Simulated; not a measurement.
# Zero-field quadrupole lines of ¹⁷O at a threefold oxygen site in β-Ga₂O₃

## Problem

The monoclinic β phase of Ga₂O₃ (space group C2/m) is a wide-gap semiconductor studied for power devices. Its oxygen atoms occupy three inequivalent sites, two with three gallium neighbours and one with four. The nucleus ¹⁷O has spin 5/2, and its quadrupole moment senses the electric field gradient of its site. Resonance lines in zero magnetic field can therefore tell the sites apart, provided one knows where to search and how to turn the lines back into a gradient.

Consider one threefold site, with its nearest gallium atom at 1.83 Å. The field gradient was computed with the PBE functional for static nuclei. The starting structure came from the Crystallography Open Database, and the atomic positions were kept as given in the measured cell. The ratio $R$ in the table plays the part of a measured quantity, but it was generated from the same gradient.

| quantity | symbol | value | unit | origin |
| --- | --- | --- | --- | --- |
| principal value V_xx of the field gradient (∣V_xx∣ ≤ ∣V_yy∣ ≤ ∣V_zz∣) | $V_{xx}$ | 2.528 | 10²¹ V/m² | computed [1] |
| principal value V_yy of the field gradient (∣V_xx∣ ≤ ∣V_yy∣ ≤ ∣V_zz∣) | $V_{yy}$ | 5.983 | 10²¹ V/m² | computed [1] |
| principal value V_zz of the field gradient (∣V_xx∣ ≤ ∣V_yy∣ ≤ ∣V_zz∣) | $V_{zz}$ | −8.511 | 10²¹ V/m² | computed [1] |
| quadrupole moment of ¹⁷O | $Q$ | −0.02558 | barn | tabulated nuclear quadrupole moment (Pyykkö's 2018 table) |
| nuclear spin of ¹⁷O | $I$ | 2.5 | – | tabulated |
| ratio ν₂/ν₁ of the exact lines, taken as if measured | $R$ | 1.6651 | – | exact diagonalisation of the 6×6 quadrupole matrix with the same C_Q and η |

[1] Computed: unnamed code, PBE, k mesh 6×6×3, smearing 0.02 eV, field gradient with PAW reconstruction, scalar-relativistic, positions as given in the measured cell.

Constants: $h$ = 4.1357×10⁻¹⁵ eV s.

1. Find the asymmetry parameter $\eta$ and the quadrupole frequency $\nu_Q$.
2. Derive the two lowest lines to order $\eta^2$ and evaluate them.
3. Find an equation for the levels that holds at any $\eta$.
4. Read $\eta$ back from $R$ with the second-order formulas, and judge both the lines and the value recovered.

## Solution

### From the field gradient to a frequency

The asymmetry parameter measures the departure of the gradient from axial symmetry:

$$\eta=\frac{V_{xx}-V_{yy}}{V_{zz}}=\frac{2.528-5.983}{-8.511}=0.4059$$

With 1 barn = $10^{-28}$ m², the product of moment and gradient is

$$QV_{zz}=(-2.558\times10^{-30}\ \text{m}^2)(-8.511\times10^{21}\ \text{V/m}^2)=2.177\times10^{-8}\ \text{V}$$

Multiplied by $e$, this is the same number in electronvolts, so that

$$|C_Q|=\frac{|eQV_{zz}|}{h}=\frac{2.177\times10^{-8}\ \text{eV}}{4.1357\times10^{-15}\ \text{eV s}}=5.264\ \text{MHz}$$

For $I=5/2$ the quadrupole frequency follows as

$$\nu_Q=\frac{3|C_Q|}{2I(2I-1)}=\frac{3\times5.264\ \text{MHz}}{2\times2.5\times(2\times2.5-1)}=0.7896\ \text{MHz}$$

The sign of $C_Q$ would only turn the level scheme upside down; the line frequencies do not depend on it.

### Levels to second order in the asymmetry

The starting point is the quadrupole Hamiltonian

$$\frac{H_Q}{h}=\frac{\nu_Q}{6}\left[3I_z^2-I(I+1)+\frac{\eta}{2}\left(I_+^2+I_-^2\right)\right]$$

At $\eta=0$ the levels are doublets $\pm m$. In units of $h\nu_Q$ they lie at $-4/3$, $-1/3$ and $5/3$ for $|m|=1/2$, $3/2$ and $5/2$, which gives lines at $\nu_Q$ and $2\nu_Q$.

The $\eta$ term joins $m$ to $m\pm2$. The two members of a doublet differ by an odd number, so the term has no element within a doublet and the first correction is of second order. The elements needed, in units of $h\nu_Q$, are

$$\langle 3/2|H_Q|{-1/2}\rangle=\frac{\eta}{\sqrt2},\qquad \langle 5/2|H_Q|1/2\rangle=\frac{\sqrt{10}\,\eta}{6}$$

Their squares, divided by the level spacings 1 and 3, shift the three doublets by $-\tfrac{16}{27}\eta^2$, $+\tfrac12\eta^2$ and $+\tfrac{5}{54}\eta^2$. The shifts add to zero, as they must for a term without diagonal elements. Cutting the series here is the approximation to be tested:

$$\nu_1=\nu_Q\left(1+\frac{59}{54}\eta^2\right),\qquad \nu_2=2\nu_Q\left(1-\frac{11}{54}\eta^2\right)$$

The lower line responds most strongly because the two doublets that bound it lie closest and repel each other. With numbers,

$$\nu_1=0.7896\ \text{MHz}\times\left(1+\frac{59}{54}\times0.4059^2\right)=0.9317\ \text{MHz}$$

$$\nu_2=2\times0.7896\ \text{MHz}\times\left(1-\frac{11}{54}\times0.4059^2\right)=1.526\ \text{MHz}$$

### Levels at any asymmetry

Since $m$ changes only in steps of two, the 6×6 matrix splits into two blocks with the same levels. One contains $m=5/2,\,1/2,\,-3/2$. With $x=E/(h\nu_Q)$, its determinant gives

$$x^3-\frac73\left(1+\frac{\eta^2}{3}\right)x-\frac{20}{27}\left(1-\eta^2\right)=0$$

The roots can be found by Newton's method, starting from $-4/3$, $-1/3$ and $5/3$. The differences between neighbouring roots, times $\nu_Q$, are the exact lines, and their ratio is $R$.

### The asymmetry from the line ratio

The ratio $R=\nu_2/\nu_1$ does not contain $\nu_Q$. In second order,

$$R=\frac{2\left(1-11\eta^2/54\right)}{1+59\eta^2/54}$$

Solved for the asymmetry, now called $\eta_R$, this becomes

$$\eta_R=\sqrt{\frac{2-R}{\frac{59}{54}R+\frac{22}{54}}}=\sqrt{\frac{2-1.6651}{\frac{59}{54}\times1.6651+\frac{22}{54}}}=0.388$$

| quantity | by hand | reference | unit | hand value less reference |
| --- | --- | --- | --- | --- |
| line 1/2 ↔ 3/2 | 0.9317 | 0.9201 (a) | MHz | +0.012 (+1.3 %) |
| line 3/2 ↔ 5/2 | 1.526 | 1.532 (a) | MHz | −0.0060 (−0.4 %) |
| asymmetry read back | 0.388 | 0.406 (b) | – | −0.018 |

(a) Exact diagonalisation of the 6×6 quadrupole matrix with the same C_Q and η.

(b) The asymmetry that went into the exact lines.

### What the differences show

The references come from exact diagonalisation with the same $C_Q$ and $\eta$. The comparison therefore tests the series and says nothing about the quality of the computed gradient.

Carrying the roots of the cubic one order further adds about $-0.63\,\eta^4\nu_Q$ to the lower line and $+0.32\,\eta^4\nu_Q$ to the upper one. For the $\eta$ found here these terms are roughly $-0.014$ and $+0.007$ MHz. They correct both lines in the right direction and slightly overshoot; still higher orders take back the small excess.

The two errors act together in the ratio. The series puts $\nu_1$ too high and $\nu_2$ too low, so its ratio at the true $\eta$ is too small, and a smaller $\eta$ is needed to match $R$. This is why the value read back is low by 0.018, or about 4 %. The bias is avoidable: one varies $\eta$ in the cubic until the root differences have the measured ratio.

For this computed gradient, then, the two lowest lines lie at 0.9201 and 1.532 MHz. The asymmetry also mixes the states, so a weak third line appears at their sum, roughly 2.5 MHz.

For a search in a real crystal, the gradient matters more than the series. Both lines scale with $V_{zz}$ at fixed $\eta$, and a shift of a hundredth of an ångström in a nearest-neighbour bond can change the gradient by several per cent. The program used also tends to give gradients at oxygen a few per cent above those of a second plane-wave program, and thermal motion typically lowers measured lines by a few per cent up to room temperature. These last two effects suggest searching somewhat below the computed frequencies as well as around them.

### Rule of thumb

For spin 5/2 and $\eta$ up to about 0.4, the $\eta^2$ formulas place the two lowest lines to about one per cent, and the line ratio returns $\eta$ to about 0.02, on the low side. The frequency error grows as $\eta^4$. The error in the recovered $\eta$ grows as $\eta^3$, because the slope of $R$ is itself proportional to $\eta$ when $\eta$ is small. That vanishing slope also makes a nearly axial site hard to read: a small error in $R$ then becomes a large one in $\eta$.

The rule must not be carried to large asymmetry. At $\eta=1$ the constant term of the cubic vanishes, the levels are equally spaced and both lines fall together near $1.8\,\nu_Q$. The series instead puts them near $2.1\,\nu_Q$ and $1.6\,\nu_Q$, in the wrong order.

Cost of the run (SCF and fields at the nuclei, PBE, Ga2O3, 10 atoms, k-mesh 6×6×3, cutoff 420 eV): 2 s of wall time on 8 threads of Arm Neoverse V2, shared host.
